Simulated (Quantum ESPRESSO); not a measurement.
# LaMnO3: parallel and opposed starts

A self-consistent run ends on one state, which hangs on the start. Several orders of LaMnO3 are started in Quantum ESPRESSO and their energies compared.

Main program and level: Quantum ESPRESSO 7.5; PBEsol; plane waves with GBRV 1.5 PBEsol potentials, no spin-orbit coupling.

**1. The structure**

Symmetry: R-3c, No. 167, trigonal system. Conventional cell: a = 5.501 Å, b = 5.501 Å, c = 13.276 Å, α = 90.00°, β = 90.00°, γ = 120.00°. La has 12 O at 2.44 to 3.06 Å nearest. Nearest to Mn lie 6 O at 1.96 Å. Nearest to O lie 2 Mn at 1.96 Å and 4 La at 2.44 to 3.06 Å. Farther neighbours and most contacts between anions are not listed.

The cell comes from the Crystallography Open Database.

**2. Run 1, typed as ferro ++**

The signs are those of the starting moments on the seeded atoms, the atoms that are given a moment.

pw.in

```
&CONTROL
  calculation = 'scf'
  prefix = 'pwscf'
  outdir = './tmp'
  pseudo_dir = './pseudo'
  disk_io = 'nowf'
/
&SYSTEM
  ibrav = 0
  celldm(1) = 8
  nat = 10
  ntyp = 3
  ecutwfc = 40
  ecutrho = 280
  nbnd = 62
  occupations = 'smearing'
  smearing = 'fd'
  degauss = 0.00367493
  nspin = 2
  starting_magnetization(1) = 0
  starting_magnetization(2) = 0.3
  starting_magnetization(3) = 0
/
&ELECTRONS
  conv_thr = 2d-08
  electron_maxstep = 150
  mixing_beta = 0.3
/
ATOMIC_SPECIES
La    138.9055 la_pbesol_v1.uspp.F.UPF
Mn     54.9380 mn_pbesol_v1.5.uspp.F.UPF
O      15.9990 o_pbesol_v1.2.uspp.F.UPF
CELL_PARAMETERS alat
   0.6496878416463    0.3750974502687    1.0453335012643
  -0.6496878416463    0.3750974502687    1.0453335012643
   0.0000000000000   -0.7501949005373    1.0453335012643
ATOMIC_POSITIONS crystal
La      0.7500000000    0.7500000000    0.7500000000
La      0.2500000000    0.2500000000    0.2500000000
Mn      0.0000000000    0.0000000000    0.0000000000
Mn      0.5000000000    0.5000000000    0.5000000000
O       0.8067000000    0.6933000000    0.2500000000
O       0.2500000000    0.8067000000    0.6933000000
O       0.6933000000    0.2500000000    0.8067000000
O       0.1933000000    0.3067000000    0.7500000000
O       0.7500000000    0.1933000000    0.3067000000
O       0.3067000000    0.7500000000    0.1933000000
K_POINTS automatic
4 4 4 0 0 0
```

On the command line:

```console
$ OMP_NUM_THREADS=1 mpirun -n 4 pw.x -nk 4 -in pw.in > pw.out
```

The program printed:

```text
Program PWSCF v.7.5 starts

     Message from routine setup:
     using ibrav=0 with symmetry is DISCOURAGED, use correct ibrav instead

     K-points division:     npool     =       4
     Subspace diagonalization in iterative solution of the eigenvalue problem:

     G-vector sticks info
     --------------------
     sticks:   dense  smooth     PW     G-vecs:    dense   smooth      PW
     Sum        2061    1167    349                61977    26739    4297

     Using Slab Decomposition

     bravais-lattice index     =            0
     lattice parameter (alat)  =       8.0000  a.u.
     unit-cell volume          =     782.5731 (a.u.)^3
     number of atoms/cell      =           10
     number of atomic types    =            3
     number of electrons       =        88.00
     number of Kohn-Sham states=           62
     kinetic-energy cutoff     =      40.0000  Ry
     charge density cutoff     =     280.0000  Ry
     scf convergence threshold =      2.0E-08
     mixing beta               =       0.3000
     number of iterations used =            8  plain     mixing
     Exchange-correlation= SLA  PW   PSX  PSC
                           (   1   4  10   8   0   0   0)

     celldm(1)=   8.000000  celldm(2)=   0.000000  celldm(3)=   0.000000
     celldm(4)=   0.000000  celldm(5)=   0.000000  celldm(6)=   0.000000

     crystal axes: (cart. coord. in units of alat)
               a(1) = (   0.649688   0.375097   1.045334 )
               a(2) = (  -0.649688   0.375097   1.045334 )
               a(3) = (   0.000000  -0.750195   1.045334 )

     reciprocal axes: (cart. coord. in units 2 pi/alat)
               b(1) = (  0.769600  0.444329  0.318877 )
               b(2) = ( -0.769600  0.444329  0.318877 )
               b(3) = (  0.000000 -0.888658  0.318877 )

     PseudoPot. # 1 for La read from file:
     la_pbesol_v1.uspp.F.UPF
     Pseudo is Ultrasoft + core correction, Zval = 11.0
     Generated by new atomic code, or converted to UPF format
     Using radial grid of  995 points,  8 beta functions with:
                l(1) =   0
                l(2) =   0
                l(3) =   1
                l(4) =   1
                l(5) =   2
                l(6) =   2
                l(7) =   3
                l(8) =   3
     Q(r) pseudized with  8 coefficients,  rinner =    1.700   1.700   1.700
                                                       1.700   1.700   1.700
                                                       1.700

     PseudoPot. # 2 for Mn read from file:
     mn_pbesol_v1.5.uspp.F.UPF
     Pseudo is Ultrasoft + core correction, Zval = 15.0
     Generated by new atomic code, or converted to UPF format
     Using radial grid of  859 points,  6 beta functions with:
                l(1) =   0
                l(2) =   0
                l(3) =   1
                l(4) =   1
                l(5) =   2
                l(6) =   2
     Q(r) pseudized with  8 coefficients,  rinner =    0.950   0.950   0.950
                                                       0.950   0.950

     PseudoPot. # 3 for O  read from file:
     o_pbesol_v1.2.uspp.F.UPF
     Pseudo is Ultrasoft + core correction, Zval =  6.0
     Generated by new atomic code, or converted to UPF format
     Using radial grid of  737 points,  5 beta functions with:
                l(1) =   0
                l(2) =   0
                l(3) =   1
                l(4) =   1
                l(5) =   2
     Q(r) pseudized with  8 coefficients,  rinner =    0.900   0.900   0.900
                                                       0.900   0.900

     atomic species   valence    mass     pseudopotential
     La               11.00   138.90550     La( 1.00)
     Mn               15.00    54.93800     Mn( 1.00)
     O                 6.00    15.99900     O ( 1.00)

     Starting magnetic structure
     atomic species   magnetization
     La              0.000
     Mn              0.300
     O               0.000

     12 Sym. Ops., with inversion, found ( 6 have fractional translation)

   Cartesian axes

     site n.     atom                  positions (alat units)
         1        La     tau(   1) = (   0.0000000   0.0000000   2.3520004  )
         2        La     tau(   2) = (   0.0000000   0.0000000   0.7840001  )
         3        Mn     tau(   3) = (   0.0000000   0.0000000   0.0000000  )
         4        Mn     tau(   4) = (   0.0000000   0.0000000   1.5680003  )
         5        O      tau(   5) = (   0.0736746   0.3750975   1.8293336  )
         6        O      tau(   6) = (  -0.3616812  -0.1237446   1.8293336  )
         7        O      tau(   7) = (   0.2880066  -0.2513528   1.8293336  )
         8        O      tau(   8) = (  -0.0736746  -0.3750975   1.3066669  )
         9        O      tau(   9) = (   0.3616812   0.1237446   1.3066669  )
        10        O      tau(  10) = (  -0.2880066   0.2513528   1.3066669  )

     number of k points=    13  Fermi-Dirac smearing, width (Ry)=  0.0037
                       cart. coord. in units 2pi/alat
        k(    1) = (   0.0000000   0.0000000   0.0000000), wk =   0.0156250
        k(    2) = (   0.0000000  -0.2221645   0.0797194), wk =   0.0937500
        k(    3) = (  -0.0000000   0.4443290  -0.1594387), wk =   0.0468750
        k(    4) = (  -0.1924001  -0.1110822   0.1594387), wk =   0.0937500
        k(    5) = (  -0.1924001   0.5554112  -0.0797194), wk =   0.1875000
        [... 8 further k-points ...]

     Dense  grid:    61977 G-vectors     FFT dimensions: (  60,  60,  60)

     Smooth grid:    26739 G-vectors     FFT dimensions: (  48,  48,  48)

     Check: negative core charge=   -0.000026
     Generating pointlists ...
     new r_m :   0.2376 (alat units)  1.9008 (a.u.) for type    1
     new r_m :   0.1910 (alat units)  1.5281 (a.u.) for type    2
     new r_m :   0.1910 (alat units)  1.5281 (a.u.) for type    3

     Initial potential from superposition of free atoms

     starting charge      86.9411, renormalised to      88.0000

     negative rho (up, down):  7.672E-02 7.688E-02
     Starting wfcs are   90 randomized atomic wfcs

     Self-consistent Calculation

     iteration #  1     ecut=    40.00 Ry     beta= 0.30
     Davidson diagonalization with overlap
     ethr =  1.00E-02,  avg # of iterations =  2.0

     negative rho (up, down):  7.221E-02 7.445E-02

     total energy              =    -820.27505702 Ry
     estimated scf accuracy    <       3.10183585 Ry

     total magnetization       =     7.81 Bohr mag/cell
     absolute magnetization    =     7.92 Bohr mag/cell

     iteration #  2     ecut=    40.00 Ry     beta= 0.30
     Davidson diagonalization with overlap
     ethr =  3.52E-03,  avg # of iterations =  3.6

     negative rho (up, down):  6.938E-02 7.071E-02

     total energy              =    -820.94623049 Ry
     estimated scf accuracy    <       0.25237475 Ry

     total magnetization       =     7.47 Bohr mag/cell
     absolute magnetization    =     7.81 Bohr mag/cell

     iteration #  3     ecut=    40.00 Ry     beta= 0.30
     Davidson diagonalization with overlap
     ethr =  2.87E-04,  avg # of iterations =  6.4

     negative rho (up, down):  6.439E-02 6.547E-02

     total energy              =    -820.99568930 Ry
     estimated scf accuracy    <       0.04729185 Ry

     total magnetization       =     7.56 Bohr mag/cell
     absolute magnetization    =     7.77 Bohr mag/cell

     [... further iterations left out ...]

     iteration # 11     ecut=    40.00 Ry     beta= 0.30
     Davidson diagonalization with overlap
     ethr =  8.31E-09,  avg # of iterations =  3.0

     negative rho (up, down):  5.588E-02 5.868E-02

     total energy              =    -821.00567497 Ry
     estimated scf accuracy    <       0.00000073 Ry

     total magnetization       =     7.38 Bohr mag/cell
     absolute magnetization    =     7.56 Bohr mag/cell

     iteration # 12     ecut=    40.00 Ry     beta= 0.30
     Davidson diagonalization with overlap
     ethr =  8.27E-10,  avg # of iterations =  3.4

     negative rho (up, down):  5.590E-02 5.868E-02

     total energy              =    -821.00567493 Ry
     estimated scf accuracy    <       0.00000043 Ry

     total magnetization       =     7.38 Bohr mag/cell
     absolute magnetization    =     7.55 Bohr mag/cell

     iteration # 13     ecut=    40.00 Ry     beta= 0.30
     Davidson diagonalization with overlap
     ethr =  4.91E-10,  avg # of iterations =  3.0

     negative rho (up, down):  5.590E-02 5.868E-02

     total energy              =    -821.00567509 Ry
     estimated scf accuracy    <       0.00000008 Ry

     total magnetization       =     7.38 Bohr mag/cell
     absolute magnetization    =     7.55 Bohr mag/cell

     iteration # 14     ecut=    40.00 Ry     beta= 0.30
     Davidson diagonalization with overlap
     ethr =  8.86E-11,  avg # of iterations =  2.3

     negative rho (up, down):  5.590E-02 5.868E-02

     Magnetic moment per site  (integrated on atomic sphere of radius R)
     atom   1 (R=0.238)  charge=  6.4277  magn=  0.0142
     atom   2 (R=0.238)  charge=  6.4277  magn=  0.0142
     atom   3 (R=0.191)  charge= 11.9684  magn=  2.9943
     atom   4 (R=0.191)  charge= 11.9684  magn=  2.9943
     atom   5 (R=0.191)  charge=  5.3934  magn=  0.0617
     atom   6 (R=0.191)  charge=  5.3934  magn=  0.0617
     atom   7 (R=0.191)  charge=  5.3934  magn=  0.0617
     atom   8 (R=0.191)  charge=  5.3934  magn=  0.0617
     atom   9 (R=0.191)  charge=  5.3934  magn=  0.0617
     atom  10 (R=0.191)  charge=  5.3934  magn=  0.0617

     End of self-consistent calculation

     [... lines left out ...]
     the Fermi energy is    14.8769 ev

!    total energy              =    -821.00567512 Ry
     estimated scf accuracy    <          5.7E-09 Ry
     smearing contrib. (-TS)   =      -0.00116101 Ry
     internal energy E=F+TS    =    -821.00451411 Ry

     The total energy is F=E-TS. E is the sum of the following terms:
     one-electron contribution =    -289.87462926 Ry
     hartree contribution      =     202.54625446 Ry
     xc contribution           =    -194.27427566 Ry
     ewald contribution        =    -539.40186366 Ry

     total magnetization       =     7.38 Bohr mag/cell
     absolute magnetization    =     7.55 Bohr mag/cell

     convergence has been achieved in  14 iterations

=------------------------------------------------------------------------------=
   JOB DONE.
=------------------------------------------------------------------------------=
```

Run time: 54 s. Hardware: 4 MPI ranks of Intel Xeon Platinum 8488C (Sapphire Rapids), shared host; peak memory 1.1 GiB; 3.6 min of CPU time.

Spin moment in the atom's sphere by atom:

```tsv
atom	spin moment in the atom's sphere (μB)
La1	0.01
La2	0.01
Mn3	2.99
Mn4	2.99
O5	0.06
O6	0.06
O7	0.06
O8	0.06
O9	0.06
O10	0.06
```

This step gave:

```yaml
smearing_term_ts: 0.01580 eV
magnetization: 7.381 μB
absolute_magnetization: 7.554 μB
final_state: ferromagnetic
```

(Continued in part 2 of 2.)

[Logs and program files are shortened in this print: banners, set-up blocks, solver, clock and traceback lines can be left out without a mark of their own.]

[Logs are printed without paths, hosts, clocks, repeated set-up lines and the standing remarks that a program may print on its own settings, such as how far it seeks lower states.]

[Hosts, paths, dates, database ids (printed as entryN), source tags and the programs' standing remarks are cut or masked in the printed files.]

[Where a cell is said to come from a database of computed structures, the database is the Materials Project.]
